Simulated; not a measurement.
## N_i (6-fold void) in AlN (F-43m), charge +1

Aim: the structure, spin and electronic states of N_i (6-fold void) in AlN (F-43m) with charge +1. The model is a cell of 54 host atoms with 1 N put in.

Main program and level: unnamed code; plane-wave PAW DFT, r2SCAN; relaxation and single points of a defect supercell at fixed charge in a uniform background.

**1. The starting structure**

The cell holds 55 atoms: 27 Al and 28 N. Cell: a = 9.269 Å, b = 9.269 Å, c = 9.269 Å, α = 60.0°, β = 60.0°, γ = 60.0°. It derives from AlN (space group F-43m). Nearest the centre at fractional (0.875, 0.208, 0.208): N55 at 0.00 Å, N2 at 1.81 Å, Al3 at 1.81 Å, Al7 at 1.81 Å, N44 at 1.81 Å, N40 at 1.81 Å, Al45 at 1.81 Å, N38 at 2.84 Å. The cell carries charge +1.

Structure file:

```xyz
55
Lattice="0.0000 6.5542 6.5542 6.5542 0.0000 6.5542 6.5542 6.5542 0.0000" Properties=species:S:1:pos:R:3 pbc="T T T"
Al    0.0000    0.0000    0.0000
N     1.0924    1.0924    1.0924
Al    2.1847    2.1847    0.0000
N     3.2771    3.2771    1.0924
Al    4.3695    4.3695    0.0000
N     5.4618    5.4618    1.0924
Al    2.1847    0.0000    2.1847
N     3.2771    1.0924    3.2771
Al    4.3695    2.1847    2.1847
N     5.4618    3.2771    3.2771
Al    6.5542    4.3695    2.1847
N     7.6466    5.4618    3.2771
Al    4.3695    0.0000    4.3695
N     5.4618    1.0924    5.4618
Al    6.5542    2.1847    4.3695
N     7.6466    3.2771    5.4618
Al    8.7389    4.3695    4.3695
N     9.8313    5.4618    5.4618
Al    0.0000    2.1847    2.1847
N     1.0924    3.2771    3.2771
Al    2.1847    4.3695    2.1847
N     3.2771    5.4618    3.2771
Al    4.3695    6.5542    2.1847
N     5.4618    7.6466    3.2771
Al    2.1847    2.1847    4.3695
N     3.2771    3.2771    5.4618
Al    4.3695    4.3695    4.3695
N     5.4618    5.4618    5.4618
Al    6.5542    6.5542    4.3695
N     7.6466    7.6466    5.4618
Al    4.3695    2.1847    6.5542
N     5.4618    3.2771    7.6466
Al    6.5542    4.3695    6.5542
N     7.6466    5.4618    7.6466
Al    8.7389    6.5542    6.5542
N     9.8313    7.6466    7.6466
Al    0.0000    4.3695    4.3695
N     1.0924    5.4618    5.4618
Al    2.1847    6.5542    4.3695
N     3.2771    7.6466    5.4618
Al    4.3695    8.7389    4.3695
N     5.4618    9.8313    5.4618
Al    2.1847    4.3695    6.5542
N     3.2771    5.4618    7.6466
Al    4.3695    6.5542    6.5542
N     5.4618    7.6466    7.6466
Al    6.5542    8.7389    6.5542
N     7.6466    9.8313    7.6466
Al    4.3695    4.3695    8.7389
N     5.4618    5.4618    9.8313
Al    6.5542    6.5542    8.7389
N     7.6466    7.6466    9.8313
Al    8.7389    8.7389    8.7389
N     9.8313    9.8313    9.8313
N     2.7309    7.1004    7.1004
```

Known beforehand: the electronic dielectric constant, 4.64, and the static one, 8.51, computed on the host (DFPT, PBEsol, on the r2SCAN cell), and a cell off the functional's own equilibrium shifts the ionic part.

The cell's shortest repeat is 9.3 Å.

The total moment is held at 2 μB.

**2. Relaxing the atoms, r2SCAN**

Random displacements of about 0.05 Å break the site symmetry at the start, so that the relaxation can reach a distorted minimum if there is one. Forces are taken at one point at (¼, ¼, ¼). The cell holds 1 electron fewer than the neutral one, with a uniform background that keeps it neutral on the whole. The moment is locked at 2 μB to get this spin state; other moments, where tried, are runs of their own.

qp1_M2.relax/input.yaml

```yaml
crystal:
  lattice:
    - [0.0, 6.55418986, 6.55418986]
    - [6.55418986, 0.0, 6.55418986]
    - [6.55418986, 6.55418986, 0.0]
  atoms:
    - { symbol: Al, position: [0.0, 0.0, 0.0] }
    - { symbol: "N", position: [0.08333333, 0.08333333, 0.08333333] }
    - { symbol: Al, position: [0.0, 0.0, 0.33333333] }
    - { symbol: "N", position: [0.08333333, 0.08333333, 0.41666667] }
    - { symbol: Al, position: [0.0, 0.0, 0.66666667] }
    - { symbol: "N", position: [0.08333333, 0.08333333, 0.75] }
    - { symbol: Al, position: [0.0, 0.33333333, 0.0] }
    - { symbol: "N", position: [0.08333333, 0.41666667, 0.08333333] }
    - { symbol: Al, position: [0.0, 0.33333333, 0.33333333] }
    - { symbol: "N", position: [0.08333333, 0.41666667, 0.41666667] }
    - { symbol: Al, position: [0.0, 0.33333333, 0.66666667] }
    - { symbol: "N", position: [0.08333333, 0.41666667, 0.75] }
    - { symbol: Al, position: [0.0, 0.66666667, 0.0] }
    - { symbol: "N", position: [0.08333333, 0.75, 0.08333333] }
    - { symbol: Al, position: [0.0, 0.66666667, 0.33333333] }
    - { symbol: "N", position: [0.08333333, 0.75, 0.41666667] }
    - { symbol: Al, position: [0.0, 0.66666667, 0.66666667] }
    - { symbol: "N", position: [0.08333333, 0.75, 0.75] }
    - { symbol: Al, position: [0.33333333, 0.0, 0.0] }
    - { symbol: "N", position: [0.41666667, 0.08333333, 0.08333333] }
    - { symbol: Al, position: [0.33333333, 0.0, 0.33333333] }
    - { symbol: "N", position: [0.41666667, 0.08333333, 0.41666667] }
    - { symbol: Al, position: [0.33333333, 0.0, 0.66666667] }
    - { symbol: "N", position: [0.41666667, 0.08333333, 0.75] }
    - { symbol: Al, position: [0.33333333, 0.33333333, 0.0] }
    - { symbol: "N", position: [0.41666667, 0.41666667, 0.08333333] }
    - { symbol: Al, position: [0.33333333, 0.33333333, 0.33333333] }
    - { symbol: "N", position: [0.41666667, 0.41666667, 0.41666667] }
    - { symbol: Al, position: [0.33333333, 0.33333333, 0.66666667] }
    - { symbol: "N", position: [0.41666667, 0.41666667, 0.75] }
    - { symbol: Al, position: [0.33333333, 0.66666667, 0.0] }
    - { symbol: "N", position: [0.41666667, 0.75, 0.08333333] }
    - { symbol: Al, position: [0.33333333, 0.66666667, 0.33333333] }
    - { symbol: "N", position: [0.41666667, 0.75, 0.41666667] }
    - { symbol: Al, position: [0.33333333, 0.66666667, 0.66666667] }
    - { symbol: "N", position: [0.41666667, 0.75, 0.75] }
    - { symbol: Al, position: [0.66666667, 0.0, 0.0] }
    - { symbol: "N", position: [0.75, 0.08333333, 0.08333333] }
    - { symbol: Al, position: [0.66666667, 0.0, 0.33333333] }
    - { symbol: "N", position: [0.75, 0.08333333, 0.41666667] }
    - { symbol: Al, position: [0.66666667, 0.0, 0.66666667] }
    - { symbol: "N", position: [0.75, 0.08333333, 0.75] }
    - { symbol: Al, position: [0.66666667, 0.33333333, 0.0] }
    - { symbol: "N", position: [0.75, 0.41666667, 0.08333333] }
    - { symbol: Al, position: [0.66666667, 0.33333333, 0.33333333] }
    - { symbol: "N", position: [0.75, 0.41666667, 0.41666667] }
    - { symbol: Al, position: [0.66666667, 0.33333333, 0.66666667] }
    - { symbol: "N", position: [0.75, 0.41666667, 0.75] }
    - { symbol: Al, position: [0.66666667, 0.66666667, 0.0] }
    - { symbol: "N", position: [0.75, 0.75, 0.08333333] }
    - { symbol: Al, position: [0.66666667, 0.66666667, 0.33333333] }
    - { symbol: "N", position: [0.75, 0.75, 0.41666667] }
    - { symbol: Al, position: [0.66666667, 0.66666667, 0.66666667] }
    - { symbol: "N", position: [0.75, 0.75, 0.75] }
    - { symbol: "N", position: [0.875, 0.208333, 0.208333] }
  host:
    repeats: [3, 3, 3]
    atoms:
      - { symbol: Al, position: [0.0, 0.0, 0.0] }
      - { symbol: "N", position: [0.25, 0.25, 0.25] }
total_charge: 1
basis:
  ecutwfc: 500
  xc_grid: 2
hamiltonian:
  xc: r2scan
  pseudopotentials: { kind: paw, paw: { folder: soft_1 } }
kpoints:
  mp_grid: { grid: [1, 1, 1], shift: [0.25, 0.25, 0.25] }
magnetization:
  spin_polarized: true
  initial_magnetization: 2
  spin_locking: { lock_magnetization: hard }
scf:
  occupations: { method: fixed }
  max_iter: 100
output:
  forces: true
  charged_corrections:
    epsilon: 4.64
    static_epsilon: 8.51
    defect_position: [0.875, 0.208333, 0.208333]
relax:
  f_tol: 0.02
  max_steps: 80
  random_displacement: { amplitude: 0.05, seed: 8682 }
checkpoint:
  write: "../qp1_M2.relax.run"
  compress: false
  write_wavefunctions: true
  write_every: 100000
```

Run with:

```bash
$ dft run input.yaml --threads 4 --pin off --max-ram 7536MiB --backend cpu --events-out ev --progress --plain --runs-dir out
```

Numbers of over 12 decimals in the logs are rounded to 6 here.

Output:

```text
[... repeated set-up lines and file paths are left out, and long positions are rounded to six places ...]
Warning: This run holds its total moment fixed (magnetization.spin_locking.lock_magnetization: hard) and mixes its density by anderson or broyden (scf.mixing.algorithm, typed or taken by auto). [...]
Engine: dft, x86_64-unknown-linux-gnu
Pseudopotentials: kind: paw
Pseudopotential: Al, paw, valence charge 3, recommended cutoff 500 eV (meta_gga), soft_1/Al.paw
Pseudopotential: N, paw, valence charge 5, recommended cutoff 500 eV (meta_gga), soft_1/N.paw
Functional definition: r2SCAN
  parameter k0 = 0.174
  parameter k1 = 0.065
  parameter a1 = 4.9479
  exchange = r2scan_x(k0 = k0, k1 = k1, a1 = a1)
  correlation = r2scan_c
Crystal: 55 atoms, lattice volume = 563.102 Å³
Basis set: ecut = 500 eV, 14331 PW (Γ), exchange–correlation on 144×144×144 points (8 copies of the dense FFT grid, shifted against one another)
Bands: 166, of which v1, the nominal top of the filled ones, is band 110 counted from 1 (109 counted from 0)
Symmetry: 1 space group operations
k-points: 1
Non-local potential: Al, projectors of the file, l = 0: 2, l = 1: 2, l = 2: 1
Non-local potential: N, projectors of the file, l = 0: 2, l = 1: 2, l = 2: 1
PAW form: soft (Blöchl's): semilocal exchange-correlation on the pseudo side does not see the compensation charge
PAW frozen core: Al, regenerated for the run's functional (the file was generated under x = pbe(κ = 0.804, μ = 0.219515), c = pbe(β = 0.066725))
PAW frozen core: N, regenerated for the run's functional (the file was generated under x = pbe(κ = 0.804, μ = 0.219515), c = pbe(β = 0.066725))
PAW one-centre angular grid: Al, 302 points (default); XC on 160 Gauss nodes
PAW one-centre angular grid: N, 302 points (default); XC on 160 Gauss nodes
Initial density: superposition of atomic densities (chi_scale 0.1, normalization cell, long waves kept (reshape's long-wave potential 0.18 eV rms))
Starting moments: Σ|m| = 2 μB on 55 of 55 sites
Initial wavefunctions: pseudopotential atomic-orbital guess
Functional: x = r2scan, c = r2scan; τ floored in thin density (d = 2e-4 eV/Å³)
SCF iter   1: F=—  HF=-25478.320495 eV  |F-HF|=—  |Δ(HF+E_count)|=         —  Δρ=7.28e-2 (↑7.14e-2 ↓7.28e-2)  dr2=1.39e2  dr2_τ=3.93e0  dr2_m=1.07e0  M=2.000 μB ∫|m|=2.017 μB  β_m=1.20  ethr=3.10e-3  ⟨swp⟩=5.0  Hψ=1062  notcnv=0  defer=106
preconditioner: auto → Resta (q_TF=auto, 2.333 Å⁻¹)  ε∞=3.3  [insulator: Δε(μ)=0.580 eV  Ē_g=15.383 eV  n_scr=112 (ndim 8)  ℏωp=23.2 eV  f_vac=0.000  ε∞_Penn≈3.3]
spin=Collinear: Resta preconditioning applied to the charge; magnetization (m = ρ↑ − ρ↓) channel mixes plain (no charge-response kernel on spin).
SCF iter   2: F=—  HF=-25451.187006 eV  |F-HF|=—  |Δ(HF+E_count)|=    2.71e1  Δρ=3.67e-2 (↑3.67e-2 ↓3.64e-2)  dr2=3.75e1  dr2_τ=3.16e-1  dr2_m=1.30e-2  M=2.000 μB ∫|m|=2.129 μB  β_m=1.20  ethr=3.10e-3  ⟨swp⟩=3.0  Hψ=582  notcnv=0  defer=108  κ⁻¹=1.0e0(r=1)
SCF iter   3: F=—  HF=-25446.732026 eV  |F-HF|=—  |Δ(HF+E_count)|=    4.45e0  Δρ=1.85e-2 (↑1.83e-2 ↓1.85e-2)  dr2=4.85e0  dr2_τ=4.97e-2  dr2_m=1.01e-2  M=2.000 μB ∫|m|=2.170 μB  β_m=1.20  ethr=3.10e-3  ⟨swp⟩=2.5  Hψ=575  notcnv=0  defer=106  κ⁻¹=6.3e-2(r=2)
SCF iter   4: F=—  HF=-25447.264516 eV  |F-HF|=—  |Δ(HF+E_count)|=   5.32e-1  Δρ=1.22e-2 (↑1.22e-2 ↓1.21e-2)  dr2=1.71e0  dr2_τ=2.46e-2  dr2_m=1.91e-3  M=2.000 μB ∫|m|=2.167 μB  β_m=1.20  ethr=2.20e-3  ⟨swp⟩=2.0  Hψ=464  notcnv=0  defer=107  κ⁻¹=7.3e-3(r=3)
SCF iter   5: F=—  HF=-25447.431547 eV  |F-HF|=—  |Δ(HF+E_count)|=   1.67e-1  Δρ=2.87e-3 (↑2.36e-3 ↓2.87e-3)  dr2=1.01e-1  dr2_τ=1.75e-3  dr2_m=3.00e-3  M=2.000 μB ∫|m|=2.147 μB  β_m=1.20  ethr=7.76e-4  ⟨swp⟩=2.0  Hψ=431  notcnv=0  defer=106  κ⁻¹=5.7e-4(r=4)
SCF iter   6: F=—  HF=-25447.439595 eV  |F-HF|=—  |Δ(HF+E_count)|=   8.05e-3  Δρ=1.11e-3 (↑1.11e-3 ↓9.59e-4)  dr2=1.33e-2  dr2_τ=3.87e-4  dr2_m=7.40e-4  M=2.000 μB ∫|m|=2.152 μB  β_m=1.20  ethr=4.58e-5  ⟨swp⟩=3.0  Hψ=458  notcnv=0  defer=108  κ⁻¹=3.8e-4(r=5)
SCF iter   7: F=—  HF=-25447.445007 eV  |F-HF|=—  |Δ(HF+E_count)|=   5.41e-3  Δρ=6.58e-4 (↑6.37e-4 ↓6.58e-4)  dr2=5.21e-3  dr2_τ=9.69e-5  dr2_m=8.41e-5  M=2.000 μB ∫|m|=2.151 μB  β_m=1.20  ethr=6.03e-6  ⟨swp⟩=2.5  Hψ=515  notcnv=0  defer=108  κ⁻¹=3.3e-5(r=6)
SCF iter   8: F=—  HF=-25447.445522 eV  |F-HF|=—  |Δ(HF+E_count)|=   5.15e-4  Δρ=3.84e-4 (↑3.76e-4 ↓3.84e-4)  dr2=1.65e-3  dr2_τ=3.39e-5  dr2_m=1.85e-5  M=2.000 μB ∫|m|=2.151 μB  β_m=1.20  ethr=2.37e-6  ⟨swp⟩=2.0  Hψ=506  notcnv=0  defer=108  κ⁻¹=1.1e-5(r=7)
SCF iter   9: F=—  HF=-25447.446085 eV  |F-HF|=—  |Δ(HF+E_count)|=   5.64e-4  Δρ=1.15e-4 (↑1.03e-4 ↓1.15e-4)  dr2=1.90e-4  dr2_τ=2.09e-6  dr2_m=3.79e-6  M=2.000 μB ∫|m|=2.150 μB  β_m=1.20  ethr=7.52e-7  ⟨swp⟩=2.0  Hψ=456  notcnv=0  defer=108  κ⁻¹=9.1e-7(r=8)
SCF iter  10: F=—  HF=-25447.446144 eV  |F-HF|=—  |Δ(HF+E_count)|=   5.89e-5  Δρ=4.51e-5 (↑4.39e-5 ↓4.51e-5)  dr2=3.14e-5  dr2_τ=5.03e-7  dr2_m=5.15e-7  M=2.000 μB ∫|m|=2.150 μB  β_m=1.20  ethr=8.62e-8  ⟨swp⟩=2.0  Hψ=414  notcnv=0  defer=108  κ⁻¹=1.1e-6(r=8)
[...]
relax step   9: F+E_penalty+E_count = -25454.11574498 eV  Δ(F+E_penalty+E_count) = -1.237e-1 eV  max|allowed force component| = 1.551e-1 eV/Å  Δτ_max = 0.1686 Å  (8 SCF iters, dr2 threshold 1.00e-4 eV, accepted)
relax step  10: F+E_penalty+E_count = -25454.11679103 eV  Δ(F+E_penalty+E_count) = -1.046e-3 eV  max|allowed force component| = 8.549e-2 eV/Å  Δτ_max = 0.0186 Å  (8 SCF iters, dr2 threshold 1.50e-6 eV, accepted)
relax step  11: F+E_penalty+E_count = -25454.11971518 eV  Δ(F+E_penalty+E_count) = -2.924e-3 eV  max|allowed force component| = 1.736e-2 eV/Å  Δτ_max = 0.0087 Å  (7 SCF iters, dr2 threshold 4.57e-7 eV, accepted)
[...]
relax step  12: F+E_penalty+E_count = -25454.11971521 eV  Δ(F+E_penalty+E_count) = -2.897e-8 eV  max|allowed force component| = 1.736e-2 eV/Å  Δτ_max = 0.0000 Å  (2 SCF iters, accepted)
NSCF: frozen V_eff on 1 k-points
the band table was solved once a step of the walk had ended and its energy, with any forces and stress, was formed, with the checks that follow a solve (1899 applications of the Hamiltonian). They found nothing against the state; [...]
iter 1 solved again at ethr=2.83e-11 eV; its pass at ethr=3.10e-3 eV (dr2=6.23e-8 eV) is discarded
SCF iter   1: F=—  HF=-25454.119715 eV  |F-HF|=—  |Δ(HF+E_count)|=         —  Δρ=2.14e-6 (↑2.10e-6 ↓2.14e-6)  dr2=6.23e-8  dr2_τ=8.19e-10  dr2_m=1.10e-10  M=2.000 μB ∫|m|=2.135 μB  β_m=1.20  ethr=2.83e-11  ⟨swp⟩=1.0  Hψ=922  notcnv=0
SCF iter   2: F=-25454.119715 eV  HF=-25454.119715 eV  |F-HF|=2.67e-8  |Δ(HF+E_count)|=   1.95e-8  Δρ=1.56e-6 (↑1.55e-6 ↓1.56e-6)  dr2=3.39e-8  dr2_τ=3.98e-10  dr2_m=1.54e-11  M=2.000 μB ∫|m|=2.135 μB  ethr=2.83e-11  ⟨swp⟩=3.0  Hψ=673  notcnv=0
SCF 13 converged in 2 iterations: F = -25454.119715 eV  dr2 = 3.39e-8
NSCF: frozen V_eff on 1 k-points
the band table was solved once a step of the walk had ended and its energy, with any forces and stress, was formed, with the checks that follow a solve (1291 applications of the Hamiltonian). They found nothing against the state; [...]
SCF converged after 2 iterations
Stability not checked: this state was not tested for a lower state beside it, because the mixer in use, unlike msr1, does not test its closes by its own steps (another_mixer; see scf.mixing.algorithm and scf.lower_state_search)
Magnetization: 2.0000 μB (111.0000 up, 109.0000 down)
Absolute magnetization: 2.1371 μB (∫|ρ↑−ρ↓|, with the PAW one-centre terms)
Spin contamination: 0.0109 ħ² per cell (⟨S²⟩ above its minimum at these occupations)
Per-site moments (μB) at R_I (Å): [(0.00875696, 0.759045), (0.392114, 0.524639), (0.00984366, 0.758200), [... 52 left out ...]
Free energy (F): -25454.119715 eV
Harris-Foulkes:  -25454.119715 eV  (|F-HF|=2.67e-8)
Internal energy: -25454.119715 eV  (E = F + TS)
E sigma→0 (E₀):  -25454.119715 eV
Fermi energy:    7.465087 (↑ 7.465087, ↓ 6.825644) eV
--- Per-component energies (eV) ---
  E_band       = 318.149360
  E_kinetic    = 4399.934815
  E_local      = -5950.347303  (includes V_loc(G=0)·N_el)
  E_nonlocal   = 1214.648064
  E_hartree    = 2212.678926
  E_xc         = -2652.615857
  E_vxc        = -3256.773326  (∫ρ·V_xc dr)
  E_paw        = -16467.163909  (= ΣΔE_a)
  E_vpaw       = -688.702733  (= ΣTr[D̂ρ^β])
  E_aug_tail   = -0.000161  (compensation charges beyond the density's cutoff)
  E_vtau       = 174.032974  (kinetic-family band-sum trace: ∫τ·v_τ [+ j·A + Jᵃ·Aᵃ] dr)
  E_ewald      = -8208.803555
  E_core_change = -2.450733  (= ΣΔE_core)
  E_smearing   = -0.000000  (= −TS)
  E_closure    = 0.000000  (closes the sum)
  E_deformation_potential = 17.392568  (in the stress; not in F)
  Σ components = -25454.119715   (vs F -25454.119715, Δ=0.00e0)
--- Forces (eV/Å), atoms counted from 1 ---
  atom   1  Al    -0.00215851     0.00769476     0.00110630
  atom   2  N     -0.01304103    -0.00513907    -0.00300155
  atom   3  Al    -0.00136977     0.00150933    -0.00231493
  [... 3 atoms left out ...]
  atom   7  Al     0.00351710    -0.00574324     0.00460580
  [... 30 atoms left out ...]
  atom  38  N      0.00617669    -0.00060345    -0.00119531
  atom  39  Al    -0.00086842     0.00099869    -0.00646414
  atom  40  N      0.00061888     0.00057980     0.00465453
  [... 3 atoms left out ...]
  atom  44  N     -0.00509708     0.00902823    -0.00119880
  atom  45  Al    -0.00739478     0.00694073     0.00178154
  [... 9 atoms left out ...]
  atom  55  N      0.01775435     0.00891910     0.00590236
  max |Σ_I F_I| component: 5.35e-2 eV/Å
--- Charged-cell corrections in eV (Makov–Payne, q = +1.000 e, ε = 8.510) ---
  F (periodic)     = -25454.119715  (uncorrected; the corrections below are reported, never added to it)
  E_corr1          = +0.295917  (monopole, q²α_M/2εL)
  F Makov-Payne    = -25453.823798  (F + E_corr1; no measured alignment; for a localised charge, not one spread in a band: unchecked)
  no potential alignment in this run, which stands beside a crystal: run the host's input off dft write-host-input, and read the two finished runs by dft place-levels (neither reads a slab, a wire or a sheet, whose cell leaves a vacuum)
--- Band table (eV) ---
  k-point 0 ↑: bands = ["-14.6699", "-8.7326", "-8.0491", "-7.7218", [... 158 left out ...] "18.5732", "18.8733", "18.9754", "19.0563"]
  k-point 0 ↓: bands = ["-13.5611", "-8.7178", "-8.0255", "-7.6825", [... 158 left out ...] "18.6271", "18.9077", "19.0039", "19.0943"]
--- Relaxed structure (12 steps of the walk, 12 accepted, 0 SCFs on fresh bases) ---
  F+E_penalty+E_count = -25454.11971521 eV   max|allowed force component| = 1.736e-2 eV/Å
  atoms:
    - { symbol: Al, position: [-0.008874, -0.013794, -0.013284] }
    - { symbol: N, position: [0.129339, 0.036494, 0.037195] }
    - { symbol: Al, position: [-0.020567, -0.002838, 0.371924] }
    [... 3 atoms left out ...]
    - { symbol: Al, position: [-0.020538, 0.371487, -0.002449] }
    [... 30 atoms left out ...]
    - { symbol: N, position: [0.749130, 0.084567, 0.085032] }
    - { symbol: Al, position: [0.662471, 0.001272, 0.336474] }
    - { symbol: N, position: [0.738361, 0.086989, 0.424911] }
    [... 3 atoms left out ...]
    - { symbol: N, position: [0.738368, 0.424498, 0.087411] }
    - { symbol: Al, position: [0.658577, 0.337354, 0.337737] }
    [... 9 atoms left out ...]
    - { symbol: N, position: [1.027109, 0.133611, 0.133985] }
```

The job ended after 4.1 min (4 threads of Intel Xeon Platinum 8259CL at 2.50GHz (Skylake/Cascade Lake), shared host; peak memory 1.9 GiB; 15 min of CPU time).

Step by step:

| step | energy less that of the first step (eV) | largest force component (eV/Å) |
| --- | --- | --- |
| 1 | 0.0000 | 5.2092 |
| 2 | -2.3879 | 3.0662 |
| 3 | -3.9141 | 2.7848 |
| 4 | -4.6115 | 1.5023 |
| 5 | -5.4305 | 2.6690 |
| 6 | -5.7682 | 5.2037 |
| 7 | -6.1246 | 2.1585 |
| 8 | -6.5459 | 1.3416 |
| 9 | -6.6696 | 0.1551 |
| 10 | -6.6706 | 0.0855 |
| 11 | -6.6736 | 0.0174 |
| 12 | -6.6736 | 0.0174 |

The atoms that moved most (Å, from the sites as typed, ahead of the random displacement, the mean shift of all atoms taken out):

| atom | dx | dy | dz | length |
| --- | --- | --- | --- | --- |
| N55 | -0.976 | 0.511 | 0.512 | 1.215 |
| N2 | -0.608 | 0.001 | -0.001 | 0.608 |
| Al7 | 0.235 | -0.149 | 0.120 | 0.303 |
| Al3 | 0.235 | 0.120 | -0.149 | 0.303 |
| Al1 | -0.176 | -0.144 | -0.144 | 0.269 |
| Al19 | -0.181 | 0.129 | 0.129 | 0.257 |
| N44 | 0.079 | -0.048 | -0.020 | 0.095 |
| N40 | 0.079 | -0.021 | -0.048 | 0.095 |

The largest force component ends at 0.0174 eV/Å, within the tolerance of 0.02 eV/Å. The energy fell by 6.67 eV, counted from the randomly displaced start.

Neighbours of N55 at the end:

| atom | distance (Å) |
| --- | --- |
| N2 | 1.272 |
| Al7 | 1.858 |
| Al3 | 1.858 |
| Al1 | 2.572 |
| Al19 | 2.627 |
| N44 | 2.719 |
| N40 | 2.719 |
| N8 | 2.754 |
| N4 | 2.754 |

Among the atoms that came to bonding distance: N2–N55 1.27 Å (from 1.81).

(Continued in part 2 of 2.)

[Logs are printed without paths, hosts, clocks, repeated set-up lines and the standing remarks that a program may print on its own settings, such as how far it seeks lower states.]

[Hosts, paths, dates, database ids (printed as entryN), source tags and the programs' standing remarks are cut or masked in the printed files.]

[A defect's name tells the site on which it was built; relaxed atoms can leave that site.]

[For some hosts the program warned that the k-mesh of the response run may be too coarse for force constants and the static dielectric constant; such warnings are not shown here.]
